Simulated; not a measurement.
# Optical spectrum of HfO2 (model structure), level by level

Aim: to see which settings the spectrum of HfO2 (model structure) depends on, and what each costs. The structure is a model built here, which may or may not match a known phase.

Method: DFT, PBE, plane-wave PAW, default files, scalar-relativistic, independent-particle optical response without local fields.

### 1. Starting point

The cell holds 3 atoms: 1 Hf and 2 O. Its edges and angles: a = 3.133 Å, b = 3.133 Å, c = 27.849 Å, α = 90.0°, β = 90.0°, γ = 60.0°. All Ti replaced by Hf in a single layer of TiO2. Vacuum lies along c. The height across the vacuum is the one that the program set for its solve, not the one typed.

### 2. Relaxation

The structure was built or cut out here, so it is relaxed before any spectrum is computed.

This step: DFT, PBE, plane-wave PAW, default files, scalar-relativistic, relaxation.

The input, input.yaml:

```yaml
crystal:
  lattice:
    - [3.13311426, 0.0, 0.0]
    - [1.56655713, 2.71335655, 0.0]
    - [0.0, 0.0, 17.93527014]
  atoms:
    - { symbol: Hf, position: [0.33333333, 0.33333333, 0.5] }
    - { symbol: O, position: [0.0, 0.0, 0.55644585] }
    - { symbol: O, position: [0.66666667, 0.66666667, 0.44355415] }
  periodic: [true, true, false]
kpoints:
  mp_grid: { grid: [10, 10, 1] }
scf:
  occupations: { method: fermi_dirac, width: 0.05 }
hamiltonian:
  xc: pbe
  pseudopotentials: { kind: paw }
output:
  forces: true
  stress: true
relax:
  f_tol: 0.02
  max_steps: 50
  cell: {}
```

The run is started by

```bash
> dft run input.yaml --threads 4 --pin off --max-ram 8192MiB --backend cpu --events-out ev --progress --plain --runs-dir out
```

Numbers of over 12 decimals in the logs are rounded to 6 here.

The log of the run:

```text
[...]
F+E_penalty+E_count = -16860.99549119 eV   max|allowed force component| = 1.025e-3 eV/Å   (the final SCF, on the basis selected at the relaxed cell)
  cell:  # Å, volume = 254.9846 Å³
    - [3.251495, 0, 0]
    - [1.625747, 2.815877, 0]
    - [0, 0, 27.849486]
  atoms:
    - { symbol: Hf, position: [0.333333, 0.333333, 0.322004] }
    - { symbol: O, position: [0, 0, 0.356837] }
    - { symbol: O, position: [0.666667, 0.666667, 0.287170] }
[key lines of the parts left out:]
SCF converged after 6 iterations
Free energy (F): -16860.995491 eV
Fermi energy:    -5.404833 eV
P = ½ c Tr σ = 0.0349 N/m
```

It took 7.7 s on 4 threads of Intel Xeon Platinum 8375C at 2.90GHz (Ice Lake), shared host; peak memory 0.64 GiB.

With the open boundary the program solves in a cell lengthened to 27.8 Å along the normal; volumes below are of that cell.

The steps of the relaxation:

| step | energy less that of the first step (eV) | largest force component (eV/Å) | volume (Å³) |
| --- | --- | --- | --- |
| 1 | 0.0000 | 0.2658 | 236.76 |
| 2 | -0.1216 | 0.3896 | 259.14 |
| 3 | -0.1459 | 0.0118 | 254.38 |
| 4 | -0.1461 | 0.0017 | 254.07 |
| 5* | -0.1656 | 0.0018 | 254.07 |
| 6 | -0.1654 | 0.0014 | 254.98 |
| 7* | -0.1661 | 0.0010 | 254.98 |

Relaxation steps marked * repeat the geometry before them on a plane-wave basis chosen anew for their cell, so energy and pressure can jump there.

Forces are held to the 12 operations that the run works with; a distortion that breaks them can't arise in this run.

| cell as run | before | after | change |
| --- | --- | --- | --- |
| a (Å) | 3.133 | 3.251 | +3.8 % |
| b (Å) | 3.133 | 3.251 | +3.8 % |

The atoms that moved most (Å, along periodic axes as changes of fractional coordinates times the final cell, across vacuum about the mean position):

| atom | dx | dy | dz | length |
| --- | --- | --- | --- | --- |
| O2 | 0.000 | 0.000 | -0.042 | 0.042 |
| O3 | 0.000 | 0.000 | 0.042 | 0.042 |

The relaxed structure:

```xyz
3
Lattice="3.2515 0.0000 0.0000 1.6257 2.8159 0.0000 0.0000 0.0000 27.8495" Properties=species:S:1:pos:R:3
Hf    1.6257    0.9386    8.9676
O     0.0000    0.0000    9.9377
O     3.2515    1.8773    7.9975
```

The relaxation ends with a largest force component of 0.0010 eV/Å.

### 3. Spectrum

The spectrum is a sum over vertical transitions between filled and empty bands at the fixed density, so many empty bands are needed.

This step: DFT, PBE, plane-wave PAW, default files, scalar-relativistic, independent-particle optical response without local fields.

The input, input.yaml:

```yaml
crystal:
  lattice:
    - [3.2514946141, 0.0, 0.0]
    - [1.6257473071, 2.8158769361, 0.0]
    - [0.0, 0.0, 16.94]
  atoms:
    - { symbol: Hf, position: [0.3333333333, 0.3333333333, 0.5] }
    - { symbol: O, position: [0.0, 0.0, 0.5572660221] }
    - { symbol: O, position: [0.6666666667, 0.6666666667, 0.4427339779] }
kpoints:
  mp_grid: { grid: [9, 9, 1] }
scf:
  occupations: { method: fixed }
hamiltonian:
  xc: pbe
  pseudopotentials: { kind: paw }
output:
  optics:
    e_range: [0, 15]
    de: 0.05
    sigma: 0.1
    nscf_kmesh: { grid: [18, 18, 1] }
    bands: { spectra_wanted_up_to: 15 }
```

The log of the run:

```text
[...]
Crystal: 3 atoms, lattice volume = 155.099 Å³
Basis set: ecut = 420 eV, 3093 PW (Γ)
Bands: 23, of which v1, the nominal top of the filled ones, is band 19 counted from 1 (18 counted from 0)
[...]
k-points: 12 of 81
[...]
SCF 1 converged in 9 iterations: F = -16860.995486 eV  dr2 = 3.60e-12
[...]
SCF converged after 9 iterations
Free energy (F): -16860.995486 eV
[...]
Fermi energy:    -3.035497 eV
[...]
(head of the table of spectra)
# eps_inf(xx yy zz) = 2.076938 2.076938 1.669628
# eps_inf_bands = all
# eps_inf_summed_bands(xx yy zz) = 2.027465 2.027465 1.607165
# eps_inf_completed(xx yy zz) = 2.076938 2.076938 1.669628
# k_sum = mesh_cells
# eps2_relative_error = 0.0008
# eps_inf_relative_error = 0.0043
# f_sum_n_eff(xx yy zz) = 15.906914 15.906914 14.763632 of n_electrons = 38.000000
# f_sum_n_eff_momentum_only(xx yy zz) = 14.479450 14.479450 13.671450
# n_bands = 45
# n_bands_set_by = photon_energy
# valid_up_to_ev = 18.950589
# evaluated_top_ev = 86.050000
# all_electron_strengths = true
# band_completion = completed
# lanczos_steps = 10
# wanted_up_to_ev = 15.000000
# change_inside_cells = 0.0013 (estimated)
```

It took 12 s on 4 threads; peak memory 1 GiB.

Read-outs, printed or worked out from the files:

| Quantity | Value |
| --- | --- |
| static polarisability along x | 1.452 Å |
| onset (0.5 % absorbance, or the direct gap if higher) | 5.050 eV |
| strongest absorbance peak | 9.514 eV |
| peak absorbance | 16.64 % |
| least direct gap on the mesh | 5.050 eV |
| bands summed | 45 |
| spectra valid up to | 18.95 eV |
| program's estimate of the k-sum error in Im epsilon | 0.08 % |
| electrons in the f-sum | 15.91 |

The absorbance of the free sheet, E ∥ x or y has structure finer than the step of the table below, so its rows give means over 0.5 eV, whole bins alone (the curve runs from 0 to 15 eV). Peaks (eV: height): 5.90: 15.7, 8.05: 13.9, 8.95: 11.9, 9.50: 16.6, 10.50: 15.2, 10.90: 14.8, 12.80: 8.78.

Table of absorbance of the free sheet, E ∥ x or y by photon energy; means over each step:

| photon energy (eV) | absorbance of the free sheet, E ∥ x or y (%) |
| --- | --- |
| 4.5 | 0 |
| 5.0 | 0.714 |
| 5.5 | 8.34 |
| 6.0 | 13.4 |
| 6.5 | 8.69 |
| 7.0 | 4.41 |
| 7.5 | 5.14 |
| 8.0 | 11.6 |
| 8.5 | 8.26 |
| 9.0 | 11.0 |
| 9.5 | 12.1 |
| 10.0 | 9.26 |
| 10.5 | 12.7 |
| 11.0 | 13.4 |
| 11.5 | 9.38 |
| 12.0 | 7.84 |
| 12.5 | 6.01 |
| 13.0 | 5.53 |
| 13.5 | 3.45 |
| 14.0 | 3.40 |
| 14.5 | 3.36 |

### 4. Coarser mesh, 6×6×1

A change of the response mesh tests the sum over the zone.

input.yaml: that of step 3 with these lines changed.

```diff
@@ -21,3 +21,3 @@
     sigma: 0.1
-    nscf_kmesh: { grid: [18, 18, 1] }
+    nscf_kmesh: { grid: [6, 6, 1] }
     bands: { spectra_wanted_up_to: 15 }
```

The log of the run:

```text
[...]
Crystal: 3 atoms, lattice volume = 155.099 Å³
Basis set: ecut = 420 eV, 3093 PW (Γ)
Bands: 23, of which v1, the nominal top of the filled ones, is band 19 counted from 1 (18 counted from 0)
[...]
k-points: 12 of 81
[...]
SCF 1 converged in 9 iterations: F = -16860.995486 eV  dr2 = 3.60e-12
[...]
SCF converged after 9 iterations
Free energy (F): -16860.995486 eV
[...]
Fermi energy:    -3.035497 eV
[...]
(head of the table of spectra)
# eps_inf(xx yy zz) = 2.076807 2.076807 1.669167
# eps_inf_bands = all
# eps_inf_summed_bands(xx yy zz) = 2.028197 2.028197 1.607766
# eps_inf_completed(xx yy zz) = 2.076807 2.076807 1.669167
# k_sum = mesh_cells
# eps2_relative_error = 0.0024
# eps_inf_relative_error = 0.0058
# f_sum_n_eff(xx yy zz) = 15.928891 15.928891 14.777533 of n_electrons = 38.000000
# f_sum_n_eff_momentum_only(xx yy zz) = 14.487702 14.487702 13.687377
# n_bands = 45
# n_bands_set_by = photon_energy
# valid_up_to_ev = 18.950589
# evaluated_top_ev = 86.450000
# all_electron_strengths = true
# band_completion = completed
# lanczos_steps = 20
# wanted_up_to_ev = 15.000000
# change_inside_cells = 0.0050 (estimated)
```

The job ended after 4.7 s (4 threads; peak memory 0.77 GiB; 16 s of CPU time).

This step gave:

* onset (0.5 % absorbance, or the direct gap if higher): 5.068 eV
* strongest absorbance peak: 9.513 eV
* least direct gap on the mesh: 5.068 eV
* program's estimate of the k-sum error in Im epsilon: 0.24 %
* electrons in the f-sum: 15.93

The runs together. Absorbance of the free sheet against photon energy; read off at these points:

| photon energy (eV) | base run (%) | coarser mesh, 6×6×1 (%) |
| --- | --- | --- |
| 4.50 | 0 | 0 |
| 5.00 | 0.208 | 0.210 |
| 5.50 | 8.18 | 8.18 |
| 5.90 | 15.7 | 15.7 |
| 6.00 | 12.9 | 12.9 |
| 6.50 | 9.11 | 9.11 |
| 7.00 | 4.06 | 4.07 |
| 7.50 | 3.95 | 3.95 |
| 8.00 | 13.6 | 13.6 |
| 8.50 | 7.53 | 7.54 |
| 9.00 | 11.8 | 11.8 |
| 9.50 | 16.6 | 16.6 |
| 10.00 | 9.15 | 9.16 |
| 10.50 | 15.2 | 15.1 |
| 10.90 | 14.8 | 14.8 |
| 11.00 | 13.9 | 13.9 |
| 11.50 | 8.65 | 8.66 |
| 12.00 | 7.63 | 7.64 |
| 12.50 | 5.17 | 5.18 |
| 13.00 | 4.45 | - |
| 13.50 | 3.48 | - |
| 14.00 | 3.68 | - |
| 14.50 | 3.43 | - |
| 15.00 | 5.69 | - |

The static polarisability stays at 1.45 Å, the least direct gap goes from 5.05 to 5.07 eV, the onset goes from 5.05 to 5.07 eV and the strongest peak stays at 9.51 eV, in 38 % of the base run's time.

### 5. Open boundary along the normal

A sheet's results per area should not hang on the cell's height; this step tests that.

input.yaml: that of step 4 with these lines changed.

```diff
@@ -9,2 +9,3 @@
     - { symbol: O, position: [0.6666666667, 0.6666666667, 0.4427339779] }
+  periodic: [true, true, false]
 kpoints:
@@ -21,3 +22,3 @@
     sigma: 0.1
-    nscf_kmesh: { grid: [6, 6, 1] }
+    nscf_kmesh: { grid: [18, 18, 1] }
     bands: { spectra_wanted_up_to: 15 }
```

The log of the run:

```text
[...]
Crystal: 3 atoms, lattice volume = 253.436 Å³
Basis set: ecut = 420 eV, 5061 PW (Γ)
Bands: 23, of which v1, the nominal top of the filled ones, is band 19 counted from 1 (18 counted from 0)
[...]
k-points: 12 of 81
[...]
SCF 1 converged in 9 iterations: F = -16860.995552 eV  dr2 = 8.06e-12
[...]
SCF converged after 9 iterations
Free energy (F): -16860.995552 eV
[...]
Fermi energy:    -7.856523 eV
[...]
(head of the table of spectra)
# eps_inf(xx yy zz) = 1.659052 1.659052 1.409784
# eps_inf_bands = all
# eps_inf_summed_bands(xx yy zz) = 1.628675 1.628675 1.371308
# eps_inf_completed(xx yy zz) = 1.659052 1.659052 1.409784
# k_sum = mesh_cells
# eps2_relative_error = 0.0008
# eps_inf_relative_error = 0.0046
# f_sum_n_eff(xx yy zz) = 15.898679 15.898679 14.742764 of n_electrons = 38.000000
# f_sum_n_eff_momentum_only(xx yy zz) = 14.470905 14.470905 13.654099
# n_bands = 53
# n_bands_set_by = photon_energy
# valid_up_to_ev = 19.166736
# evaluated_top_ev = 86.800000
# all_electron_strengths = true
# band_completion = completed
# lanczos_steps = 9
# wanted_up_to_ev = 15.000000
# change_inside_cells = 0.0008 (estimated)
```

Wall time 20 s (4 threads); peak memory 1.4 GiB.

Read-outs, printed or worked out from the files:

```
onset (0.5 % absorbance, or the direct gap if higher) : 5.050 eV
strongest absorbance peak                             : 5.886 eV
peak absorbance                                       : 15.77 %
least direct gap on the mesh                          : 5.050 eV
bands summed                                          : 53
spectra valid up to                                   : 19.17 eV
program's estimate of the k-sum error in Im epsilon   : 0.08 %
electrons in the f-sum                                : 15.90
```

The absorbance of the free sheet has structure finer than the step of the table below, so its rows give means over 0.5 eV, whole bins alone (the curve runs from 0 to 15 eV). Peaks (eV: height): base run 5.90: 15.7, 8.05: 13.9, 8.95: 11.9, 9.50: 16.6, 10.50: 15.2, 10.90: 14.8, 12.80: 8.78; open boundary along the normal 5.90: 15.7, 7.30: 6.16, 8.05: 13.8, 8.95: 12.4, 9.50: 14.0, 10.50: 15.3, 12.80: 8.28.

The runs together. Table of absorbance of the free sheet by photon energy; means over each step:

| photon energy (eV) | base run (%) | open boundary along the normal (%) |
| --- | --- | --- |
| 4.5 | 0 | 0 |
| 5.0 | 0.714 | 0.713 |
| 5.5 | 8.34 | 8.34 |
| 6.0 | 13.4 | 13.4 |
| 6.5 | 8.69 | 8.69 |
| 7.0 | 4.41 | 4.41 |
| 7.5 | 5.14 | 5.19 |
| 8.0 | 11.6 | 11.5 |
| 8.5 | 8.26 | 8.21 |
| 9.0 | 11.0 | 11.4 |
| 9.5 | 12.1 | 11.3 |
| 10.0 | 9.26 | 9.77 |
| 10.5 | 12.7 | 13.3 |
| 11.0 | 13.4 | 12.7 |
| 11.5 | 9.38 | 9.51 |
| 12.0 | 7.84 | 8.04 |
| 12.5 | 6.01 | 5.68 |
| 13.0 | 5.53 | 5.65 |
| 13.5 | 3.45 | 3.59 |
| 14.0 | 3.40 | 3.55 |
| 14.5 | 3.36 | 3.18 |

The static polarisability stays at 1.45 Å, the least direct gap stays at 5.05 eV, the onset stays at 5.05 eV and the strongest peak, at 9.51 eV before, now lies at 5.89 eV (another peak of like height takes the lead), at 1.6 times the base run's time.

### 6. Another setting tried

In this try the input is made faulty on purpose, to show what that does.

input.yaml: that of step 5 with these lines changed.

```diff
@@ -9,3 +9,2 @@
     - { symbol: O, position: [0.6666666667, 0.6666666667, 0.4427339779] }
-  periodic: [true, true, false]
 kpoints:
@@ -14,2 +13,3 @@
   occupations: { method: fixed }
+  max_iter: 60
 hamiltonian:
@@ -24 +24,2 @@
     bands: { spectra_wanted_up_to: 15 }
+    nbands: true
```

The log of the run:

```text
Error: YAML parse error: error: line 25 column 5: unknown field `nbands`, expected one of e_range, de, sigma, scheme, scissors, drude_damping, nscf_kmesh, kdotp_interpolation, bands, direct_gap_floor, off_mesh_gap_check, smearing_carriers
  --> <input>:25:5
   |
23 |     nscf_kmesh: { grid: [18, 18, 1] }
24 |     bands: { spectra_wanted_up_to: 15 }
25 |     nbands: true
   |     ^ unknown field `nbands`, expected one of e_range, de, sigma, scheme, scissors, drude_damping, nscf_kmesh, kdotp_interpolation, bands, direct_gap_floor, off_mesh_gap_check, smearing_carriers
```

The job ended after 0.02 s (4 threads; peak memory 0.031 GiB).

The run ended with an error.

The program's message: “Error: YAML parse error: error: line 25 column 5: unknown field `nbands`, expected one of e_range, de, sigma, scheme, scissors, drude_damping, nscf_kmesh, kdotp_interpolation, bands, direct_gap_floor, …”

The change that led to it: output.optics.nbands = true.

The base run's input doesn't have this fault.

### 7. Spin-orbit coupling

Does spin-orbit coupling matter here? It needs spinor wave functions, so it costs several times more.

This step: DFT, PBE, plane-wave PAW, default files, with spin-orbit coupling, independent-particle optical response without local fields.

input.yaml: that of step 6 with these lines changed.

```diff
@@ -13,6 +13,8 @@
   occupations: { method: fixed }
-  max_iter: 60
 hamiltonian:
   xc: pbe
-  pseudopotentials: { kind: paw }
+  pseudopotentials: { kind: paw_fr }
+magnetization:
+  noncollinear: true
+  spin_orbit: true
 output:
@@ -24,2 +26 @@
     bands: { spectra_wanted_up_to: 15 }
-    nbands: true
```

The log of the run:

```text
[...]
Crystal: 3 atoms, lattice volume = 155.099 Å³
Basis set: ecut = 420 eV, 3093 PW (Γ)
Bands: 46, of which v1, the nominal top of the filled ones, is band 38 counted from 1 (37 counted from 0)
[...]
k-points: 12 of 81
[...]
SCF 1 converged in 11 iterations: F = -16879.615759 eV  dr2 = 1.80e-12
[...]
SCF converged after 11 iterations
Magnetization: |M| = 0.0000 μB,  M = (+0.0000, +0.0000, +0.0000) μB
[...]
Free energy (F): -16879.615759 eV
[...]
Fermi energy:    -3.034230 eV
[...]
(head of the table of spectra)
# eps_inf(xx yy zz) = 2.075385 2.075385 1.669454
# eps_inf_bands = all
# eps_inf_summed_bands(xx yy zz) = 2.023786 2.023786 1.602721
# eps_inf_completed(xx yy zz) = 2.075385 2.075385 1.669454
# k_sum = mesh_cells
# eps2_relative_error = 0.0008
# eps_inf_relative_error = 0.0044
# f_sum_n_eff(xx yy zz) = 15.763611 15.763611 14.489797 of n_electrons = 38.000000
# f_sum_n_eff_momentum_only(xx yy zz) = 14.374968 14.374968 13.452363
# n_bands = 88
# n_bands_set_by = photon_energy
# valid_up_to_ev = 18.869327
# evaluated_top_ev = 85.550000
# all_electron_strengths = true
# band_completion = completed
# lanczos_steps = 10
# wanted_up_to_ev = 15.000000
# change_inside_cells = 0.0015 (estimated)
```

It took 81 s on 4 threads; peak memory 1.7 GiB; 4.9 min of CPU time.

Read-outs, printed or worked out from the files:

```
static polarisability along x                         : 1.450 Å
onset (0.5 % absorbance, or the direct gap if higher) : 5.040 eV
strongest absorbance peak                             : 9.536 eV
peak absorbance                                       : 17.01 %
least direct gap on the mesh                          : 5.040 eV
bands summed                                          : 88
spectra valid up to                                   : 18.87 eV
electrons in the f-sum                                : 15.76
```

[end of part 1 of 2]

[Logs are printed without paths, hosts, clocks, repeated set-up lines and the standing remarks that a program may print on its own settings, such as how far it seeks lower states.]

[Hosts, paths, dates, database ids (printed as entryN), source tags and the programs' standing remarks are cut or masked in the printed files.]
